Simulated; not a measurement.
# CsPbBr3 (Pm-3m): G0W0 under other settings

A base run on CsPbBr3 (Pm-3m), then changed inputs.

Main program and level: unnamed code; G0W0 on PBE, plane waves, PAW; PAW set soft_1.

## Step 1: The structure

The structure is cubic, space group Pm-3m (No. 221). Conventional cell: a = 5.870 Å, b = 5.870 Å, c = 5.870 Å, α = 90.00°, β = 90.00°, γ = 90.00°. Cs has 12 Br at 4.15 Å nearest. Nearest to Pb lie 6 Br at 2.94 Å. Br has 2 Pb at 2.94 Å and 4 Cs at 4.15 Å nearest. Farther neighbours and most contacts between anions are not listed.

The cell and positions come from the Crystallography Open Database and are kept as given unless a step says otherwise. Spin-orbit coupling is left out unless a step names it.

## Step 2: The base run: 2×2×2 mesh, 459 empty bands, screening to 100 eV, PAW set soft_1 files

Now the one-shot GW correction: screening in the RPA, then the self-energy of the levels asked for. This step takes PAW set soft_1 files.

input.yaml

```yaml
crystal:
  lattice:
    - [5.87, 0.0, 0.0]
    - [0.0, 5.87, 0.0]
    - [0.0, 0.0, 5.87]
  atoms:
    - { symbol: Cs, position: [0.0, 0.0, 0.0] }
    - { symbol: Pb, position: [0.5, 0.5, 0.5] }
    - { symbol: Br, position: [0.0, 0.5, 0.5] }
    - { symbol: Br, position: [0.5, 0.0, 0.5] }
    - { symbol: Br, position: [0.5, 0.5, 0.0] }
kpoints:
  mp_grid: { grid: [2, 2, 2] }
hamiltonian:
  xc: pbe
  pseudopotentials: { kind: paw, paw: { folder: soft_1 } }
scf:
  occupations: { method: fixed }
gw:
  n_empty_bands: 459
  ecut_chi: 100
  qp_bands: [v2, c2]
  qp_kpoints: band_edges
  screening: { model: contour_deformation }
```

Run with:

```
> dft run input.yaml --threads 2 --pin off --max-ram 92160MiB --backend cuda --events-out ev --progress --plain --runs-dir out --devices 1 --max-vram 13GiB
```

Numbers of over 12 decimals in the logs are rounded to 6 here.

The log of the run:

```text
GPUs: using 1 of 1 available (devices: 1).
Engine: dft, x86_64-unknown-linux-gnu
Pseudopotentials: kind: paw
Pseudopotential: Cs, paw, valence charge 9, recommended cutoff 420 eV (normal), soft_1/Cs.paw
Pseudopotential: Pb, paw, valence charge 14, recommended cutoff 420 eV (normal), soft_1/Pb.paw
Pseudopotential: Br, paw, valence charge 7, recommended cutoff 420 eV (normal), soft_1/Br.paw
Functional definition: PBE
  parameter kappa = 0.804
  parameter beta = 0.066725
  exchange = pbe_x(kappa = kappa, mu = beta*pi^2/3)
  correlation = pbe_c(beta = beta)
device memory: the entry about to start is reckoned to put 1.3 GiB on a device that reports 30.9 GiB free (of which the cap on the GPU budget leaves the run 13.0 GiB)
GPU FFT provider: cuFFT
GPU libraries: cuBLAS 13.8.2, cuFFT 12.4.0, cuSOLVER 12.3.4
Crystal: 5 atoms, lattice volume = 202.262 Å³
Basis set: ecut = 420 eV, 3911 PW (Γ)
Bands: 27, of which v1, the nominal top of the filled ones, is band 22 counted from 1 (21 counted from 0)
Symmetry: 48 space group operations
Space group: Pm-3m (ITA 221), of the structure as read, at distance tolerance 5.9e-5 Å
k-points: 4 of 8
Non-local potential: Cs, projectors of the file, l = 0: 3, l = 1: 2, l = 2: 2, l = 3: 2
Non-local potential: Pb, projectors of the file, l = 0: 2, l = 1: 2, l = 2: 2, l = 3: 1
Non-local potential: Br, projectors of the file, l = 0: 2, l = 1: 2, l = 2: 2
PAW form: soft (Blöchl's): semilocal exchange-correlation on the pseudo side does not see the compensation charge
PAW one-centre angular grid: Cs, 194 points (default); XC on 64 Gauss nodes
PAW one-centre angular grid: Pb, 590 points (default); XC on 64 Gauss nodes
PAW one-centre angular grid: Br, 110 points (default); XC on 64 Gauss nodes
Initial density: superposition of atomic densities (chi_scale 0.1, normalization cell, long waves kept (reshape's long-wave potential 0.00 eV rms))
Initial wavefunctions: pseudopotential atomic-orbital guess
GPU buffer pool allocated for 64000 grid points (all kernels)
GPU transforms: local potential and band sums: pruned to the plane-wave sphere, on 40×40×40
Functional: x = pbe(κ = 0.804, μ = 0.219515), c = pbe(β = 0.066725)
SCF iter   1: F=—  HF=-25936.158172 eV  |F-HF|=—  |Δ(HF+E_count)|=         —  Δρ=1.96e-2  dr2=2.06e0  ethr=3.10e-3  ⟨swp⟩=5.0  Hψ=445  notcnv=0  defer=7
preconditioner: auto → Resta (q_TF=auto, 2.116 Å⁻¹)  ε∞=2.9  [insulator: Δε(μ)=1.422 eV  Ē_g=12.156 eV  n_scr=26 (ndim 8)  ℏωp=16.9 eV  f_vac=0.010  ε∞_Penn≈2.9]
SCF iter   2: F=—  HF=-25935.478865 eV  |F-HF|=—  |Δ(HF+E_count)|=   6.79e-1  Δρ=1.05e-2  dr2=7.47e-1  ethr=3.10e-3  ⟨swp⟩=2.5  Hψ=155  notcnv=0  defer=8
[...]
NSCF: frozen V_eff on 4 k-points
G₀W₀ screening: q 1/4
[... further progress lines ...]
SCF converged after 7 iterations
Free energy (F): -25935.132882 eV
Harris-Foulkes:  -25935.132881 eV  (|F-HF|=9.31e-8)
Internal energy: -25935.132882 eV  (E = F + TS)
E sigma→0 (E₀):  -25935.132882 eV
Fermi energy:    3.888631 eV
--- Per-component energies (eV) ---
  E_band       = -237.689042
  E_kinetic    = 833.501672
  E_local      = -2554.374304  (includes V_loc(G=0)·N_el)
  E_nonlocal   = 482.081697
  E_hartree    = 945.707243
  E_xc         = -979.681113
  E_vxc        = -606.187991  (∫ρ·V_xc dr)
  E_paw        = -22389.622392  (= ΣΔE_a)
  E_vpaw       = -284.120219  (= ΣTr[D̂ρ^β])
  E_aug_tail   = -0.000013  (compensation charges beyond the density's cutoff)
  E_ewald      = -2272.745672
  E_smearing   = -0.000000  (= −TS)
  E_closure    = 0.000000  (closes the sum)
  Σ components = -25935.132882   (vs F -25935.132882, Δ=0.00e0)
--- Band table (eV) ---
  k-point 0: bands = [... 18 lower, 1.7634, 1.8836, 1.8836, 1.8836, 6.9023, 7.9932, 7.9932, 8.7315, ... 1 higher]
  k-point 1: bands = [... 18 lower, 1.6322, 1.7740, 1.7740, 2.4733, 6.3976, 8.3534, 8.9608, 9.0202, ... 1 higher]
  k-point 2: bands = [... 18 lower, 1.5384, 1.6536, 2.2451, 3.1923, 5.9121, 5.9121, 8.7388, 9.0595, ... 1 higher]
  k-point 3: bands = [... 18 lower, 2.2572, 2.2572, 2.2572, 3.8886, 5.3596, 5.3596, 5.3596, 8.3881, ... 1 higher]
--- G₀W₀: contour deformation, 6 samples at zero and on the imaginary axis and 1 off it, 8 q-points, 459 empty bands' worth ---
  eigenvalues of the whole cell's RPA ε∞ on this k-mesh (on a slab, of 1 + 4πα/V) = 11.7893, 11.7893, 11.7893; static W/v taken at q = 0 is 0.084823
  bands read: the sum over 481 bands ends inside a degenerate multiplet in 1 slot, whose members it reads at an even weight; the widest, k=0: bands 481 to 483 (counted from 1) at 1/3 each
  gw.qp_kpoints: band_edges: 4 of 4 stored k-points solved, in 1 pass; an edge of the gap read off the rows below is read off those points alone
    ik  band        ε_KS         Σx   Σc(E_QP)       V_xc       Z   E_QP_lin       E_QP  E_QP is
     0    21      1.8836   -19.2923     2.9569   -15.4139  0.7227     0.9194     0.9622  root
     0    22      1.8836   -19.2923     2.9569   -15.4139  0.7227     0.9194     0.9622  root
     0    23      6.9023    -3.6721    -3.5452    -7.2416  0.7911     6.9266     6.9266  root
     0    24      7.9932    -3.3598    -3.5405    -7.0405  0.7898     8.1341     8.1335  root
     1    21      1.7740   -18.9929     3.0003   -15.0433  0.7213     0.7778     0.8247  root
     1    22      2.4733   -20.0215     2.3270   -16.9449  0.7342     1.6997     1.7238  root
     1    23      6.3976    -9.0286    -3.8403   -13.2691  0.7541     6.8034     6.7977  root
     1    24      8.3534    -4.6175    -3.6480    -8.4539  0.7826     8.5429     8.5418  root
[...]
3    21      2.2572   -19.6128     2.9277   -15.7572  0.7257     1.2868     1.3293  root
     3    22      3.8886   -19.9113     1.5900   -17.7277  0.7495     3.2824     3.2950  root
     3    23      5.3596    -7.7412    -3.6614   -11.6948  0.7665     5.6545     5.6518  root
     3    24      5.3596    -7.7412    -3.6614   -11.6948  0.7665     5.6545     5.6518  root
```

Elapsed: 6.4 s, on 1 × NVIDIA H100 80GB HBM3 (shared by 6 runs) with 2 threads of AMD EPYC 7R13 (Zen 3), shared host; peak memory 1.4 GiB.

This step gave:

- bands summed: 481
- RPA ε∞ on this mesh (eigenvalues): 11.79, 11.79, 11.79
- plane waves in the screening matrix: 461
- q-points in the mesh: 8
- G0W0 gap on the mesh: 2.357 eV
- k of the valence top: -0.5, -0.5, -0.5
- k of the conduction bottom: -0.5, -0.5, -0.5
- starting gap on the mesh: 1.471 eV
- Z at the valence top: 0.7495
- Z at the conduction bottom: 0.7665
- least direct G0W0 gap on the computed points: 2.357 eV

The gap on the mesh goes from 1.47 eV to 2.36 eV, a correction of +0.89 eV. Between the two edge states, bare exchange in place of the xc potential would open the gap by 6.14 eV, and correlation takes back 5.25 eV.

## Step 3: Variant: larger pair-density box

Edit input.yaml of step 2 so:

```diff
@@ -24 +24,2 @@
   screening: { model: contour_deformation }
+  ecutfock_ratio: 2
```

The log of the run:

```text
GPUs: using 1 of 1 available (devices: 1).
[...]
GPU FFT provider: cuFFT
GPU libraries: cuBLAS 13.8.2, cuFFT 12.4.0, cuSOLVER 12.3.4
Crystal: 5 atoms, lattice volume = 202.262 Å³
Basis set: ecut = 420 eV, 3911 PW (Γ)
Bands: 27, of which v1, the nominal top of the filled ones, is band 22 counted from 1 (21 counted from 0)
[... 1 set-up line as in the run before ...]
[...]
k-points: 4 of 8
[...]
GPU buffer pool allocated for 64000 grid points (all kernels)
[...]
SCF iter   1: F=—  HF=-25936.158172 eV  |F-HF|=—  |Δ(HF+E_count)|=         —  Δρ=1.96e-2  dr2=2.06e0  ethr=3.10e-3  ⟨swp⟩=5.0  Hψ=445  notcnv=0  defer=7
[...]
SCF iter   7: F=-25935.132882 eV  HF=-25935.132881 eV  |F-HF|=9.31e-8  |Δ(HF+E_count)|=   3.54e-6  Δρ=5.70e-6  dr2=9.68e-8  ethr=2.27e-10  ⟨swp⟩=11.0  Hψ=585  notcnv=0
SCF 1 converged in 7 iterations: F = -25935.132882 eV  dr2 = 9.68e-8
[...]
NSCF: frozen V_eff on 4 k-points
[...]
G₀W₀ screening: q 1/4
[... further progress lines ...]
SCF converged after 7 iterations
Free energy (F): -25935.132882 eV
[...]
Internal energy: -25935.132882 eV  (E = F + TS)
E sigma→0 (E₀):  -25935.132882 eV
Fermi energy:    3.888631 eV
[...]
--- Band table (eV) ---
  k-point 0: bands = [... 18 lower, 1.7634, 1.8836, 1.8836, 1.8836, 6.9023, 7.9932, 7.9932, 8.7315, ... 1 higher]
  k-point 1: bands = [... 18 lower, 1.6322, 1.7740, 1.7740, 2.4733, 6.3976, 8.3534, 8.9608, 9.0202, ... 1 higher]
  k-point 2: bands = [... 18 lower, 1.5384, 1.6536, 2.2451, 3.1923, 5.9121, 5.9121, 8.7388, 9.0595, ... 1 higher]
  k-point 3: bands = [... 18 lower, 2.2572, 2.2572, 2.2572, 3.8886, 5.3596, 5.3596, 5.3596, 8.3881, ... 1 higher]
[...]
0    21      1.8836   -19.2923     2.9569   -15.4139  0.7227     0.9194     0.9622  root
     0    22      1.8836   -19.2923     2.9569   -15.4139  0.7227     0.9194     0.9622  root
     0    23      6.9023    -3.6721    -3.5452    -7.2416  0.7911     6.9266     6.9266  root
     0    24      7.9932    -3.3598    -3.5405    -7.0405  0.7898     8.1341     8.1335  root
     1    21      1.7740   -18.9929     3.0003   -15.0433  0.7213     0.7778     0.8247  root
     1    22      2.4733   -20.0215     2.3270   -16.9449  0.7342     1.6997     1.7238  root
     1    23      6.3976    -9.0286    -3.8403   -13.2691  0.7541     6.8034     6.7977  root
     1    24      8.3534    -4.6175    -3.6480    -8.4539  0.7826     8.5429     8.5418  root
[...]
3    21      2.2572   -19.6128     2.9277   -15.7572  0.7257     1.2868     1.3293  root
     3    22      3.8886   -19.9113     1.5900   -17.7277  0.7495     3.2824     3.2950  root
     3    23      5.3596    -7.7412    -3.6614   -11.6948  0.7665     5.6545     5.6518  root
     3    24      5.3596    -7.7412    -3.6614   -11.6948  0.7665     5.6545     5.6518  root
```

It took 11 s on 1 × NVIDIA H100 80GB HBM3 (shared by 6 runs) with 2 threads; peak memory 1.4 GiB.

The G0W0 gap on the mesh is 2.357 eV.

Against the base:

```
       setting  base  variant
ecutfock ratio     -        2
```

```
                                    quantity  variant   base
                    starting gap on the mesh    1.471  1.471
                        G0W0 gap on the mesh    2.357  2.357
least direct G0W0 gap on the computed points    2.357  2.357
                        Z at the valence top    0.750  0.750
                  Z at the conduction bottom    0.766  0.766
```

## Step 4: Variant: wider window of levels

Edit input.yaml of step 3 so:

```diff
@@ -21,5 +21,4 @@
   ecut_chi: 100
-  qp_bands: [v2, c2]
-  qp_kpoints: band_edges
+  qp_bands: [v8, c6]
+  qp_kpoints: [[0, 0, 0]]
   screening: { model: contour_deformation }
-  ecutfock_ratio: 2
```

The log of the run:

```text
GPUs: using 1 of 1 available (devices: 1).
[...]
GPU FFT provider: cuFFT
GPU libraries: cuBLAS 13.8.2, cuFFT 12.4.0, cuSOLVER 12.3.4
Crystal: 5 atoms, lattice volume = 202.262 Å³
Basis set: ecut = 420 eV, 3911 PW (Γ)
Bands: 27, of which v1, the nominal top of the filled ones, is band 22 counted from 1 (21 counted from 0)
[... 1 set-up line as in the run before ...]
[...]
k-points: 4 of 8
[...]
GPU buffer pool allocated for 64000 grid points (all kernels)
[...]
SCF iter   1: F=—  HF=-25936.158172 eV  |F-HF|=—  |Δ(HF+E_count)|=         —  Δρ=1.96e-2  dr2=2.06e0  ethr=3.10e-3  ⟨swp⟩=5.0  Hψ=445  notcnv=0  defer=7
[...]
SCF iter   7: F=-25935.132882 eV  HF=-25935.132881 eV  |F-HF|=9.31e-8  |Δ(HF+E_count)|=   3.54e-6  Δρ=5.70e-6  dr2=9.68e-8  ethr=2.27e-10  ⟨swp⟩=11.0  Hψ=585  notcnv=0
SCF 1 converged in 7 iterations: F = -25935.132882 eV  dr2 = 9.68e-8
[...]
G₀W₀ screening: q 1/4
[... further progress lines ...]
SCF converged after 7 iterations
Free energy (F): -25935.132882 eV
[...]
Internal energy: -25935.132882 eV  (E = F + TS)
E sigma→0 (E₀):  -25935.132882 eV
Fermi energy:    3.888631 eV
[...]
--- Band table (eV) ---
  k-point 0: bands = [... 18 lower, 1.7634, 1.8836, 1.8836, 1.8836, 6.9023, 7.9932, 7.9932, 8.7315, ... 1 higher]
  k-point 1: bands = [... 18 lower, 1.6322, 1.7740, 1.7740, 2.4733, 6.3976, 8.3534, 8.9608, 9.0202, ... 1 higher]
  k-point 2: bands = [... 18 lower, 1.5384, 1.6536, 2.2451, 3.1923, 5.9121, 5.9121, 8.7388, 9.0595, ... 1 higher]
  k-point 3: bands = [... 18 lower, 2.2572, 2.2572, 2.2572, 3.8886, 5.3596, 5.3596, 5.3596, 8.3881, ... 1 higher]
[...]
0    15     -0.4489   -17.7624     3.2860   -13.6140  0.6836    -1.3505    -1.3112  root
     0    16     -0.4489   -17.7624     3.2860   -13.6140  0.6836    -1.3505    -1.3112  root
     0    17      1.7634   -19.0089     3.0650   -14.9636  0.7205     0.7317     0.7832  root
     0    18      1.7634   -19.0089     3.0650   -14.9636  0.7205     0.7317     0.7832  root
     0    19      1.7634   -19.0089     3.0650   -14.9636  0.7205     0.7317     0.7832  root
     0    20      1.8836   -19.2923     2.9569   -15.4139  0.7227     0.9194     0.9622  root
     0    21      1.8836   -19.2923     2.9569   -15.4139  0.7227     0.9194     0.9622  root
     0    22      1.8836   -19.2923     2.9569   -15.4139  0.7227     0.9194     0.9622  root
     0    23      6.9023    -3.6721    -3.5452    -7.2416  0.7911     6.9266     6.9266  root
     0    24      7.9932    -3.3598    -3.5405    -7.0405  0.7898     8.1341     8.1335  root
     0    25      7.9932    -3.3598    -3.5405    -7.0405  0.7898     8.1341     8.1335  root
     0    26      8.7315    -4.1844    -3.7687    -8.2265  0.7815     9.0069     9.0049  root
     0    27      8.7315    -4.1844    -3.7687    -8.2265  0.7815     9.0069     9.0049  root
     0    28      8.7315    -4.1844    -3.7687    -8.2265  0.7815     9.0069     9.0049  root
```

It took 11 s on 1 × NVIDIA H100 80GB HBM3 (shared by 6 runs) with 2 threads; peak memory 1.3 GiB.

Absolute levels on the run's own zero. QP, by row:

```
k index  band  KS (eV)  Sigma_x (eV)  Sigma_c (eV)  Vxc (eV)       Z  QP linearised (eV)  QP (eV)  source  doubts
      0    15  -0.4489        -17.76         3.286    -13.61  0.6836              -1.351   -1.311    root        
      0    16  -0.4489        -17.76         3.286    -13.61  0.6836              -1.351   -1.311    root        
      0    17    1.763        -19.01         3.065    -14.96  0.7205              0.7317   0.7832    root        
      0    18    1.763        -19.01         3.065    -14.96  0.7205              0.7317   0.7832    root        
      0    19    1.763        -19.01         3.065    -14.96  0.7205              0.7317   0.7832    root        
      0    20    1.884        -19.29         2.957    -15.41  0.7227              0.9194   0.9622    root        
      0    21    1.884        -19.29         2.957    -15.41  0.7227              0.9194   0.9622    root        
      0    22    1.884        -19.29         2.957    -15.41  0.7227              0.9194   0.9622    root        
      0    23    6.902        -3.672        -3.545    -7.242  0.7911               6.927    6.927    root        
      0    24    7.993         -3.36        -3.541     -7.04  0.7898               8.134    8.133    root        
      0    25    7.993         -3.36        -3.541     -7.04  0.7898               8.134    8.133    root        
      0    26    8.732        -4.184        -3.769    -8.226  0.7815               9.007    9.005    root        
      0    27    8.732        -4.184        -3.769    -8.226  0.7815               9.007    9.005    root        
      0    28    8.732        -4.184        -3.769    -8.226  0.7815               9.007    9.005    root
```

Against the base:

```
     setting        base      variant
levels asked    v2 to c2     v8 to c6
points asked  band edges  [[0, 0, 0]]
```

## Step 5: Outcome

```yaml
base: 2.36 eV, 6.4 s
larger_pair_density_box: 2.36 eV, 11 s
wider_window_of_levels: direct gap at the listed points 5.96 eV, 11 s
```

Larger pair-density box: the gap moves by +0.00 eV. Wider window of levels: only the listed points were computed; the least direct gap there is 5.96 eV, with levels asked and points asked changed against the base. All runs here use a coarse mesh and modest cutoffs; they test settings and are not final values. The 2×2×2 mesh is coarse for this cell (its supercell is 12 Å along the shortest edge). The RPA ε∞ on it, from the PBE start, is 11.79; such meshes misread the long-range screening, most where the gap is narrow. Where an edge is built on 6p states of lead, bismuth or thallium, scalar-relativistic gaps usually stand too wide, by a few tenths to over one eV. This is the ideal cubic cell; many perovskites, halides above all, are cubic only on average, and local tilts or off-centring can widen the gap. The many-body steps are scalar-relativistic: spin-orbit coupling is not in them.

[Paths, hosts, dates, memory and timing lines, banners, echoed tables and standing remarks are left out of the program output.]

[Logs are printed without paths, hosts, clocks, repeated set-up lines and the standing remarks that a program may print on its own settings, such as how far it seeks lower states.]

[Runs of the session that timed out or met a known fault of the program may be left out.]

[Cells called generated may have been cut or substituted from an entry of the Crystallography Open Database or the Materials Project.]

[Hosts, paths, dates, database ids (printed as entryN), source tags and the programs' standing remarks are cut or masked in the printed files.]
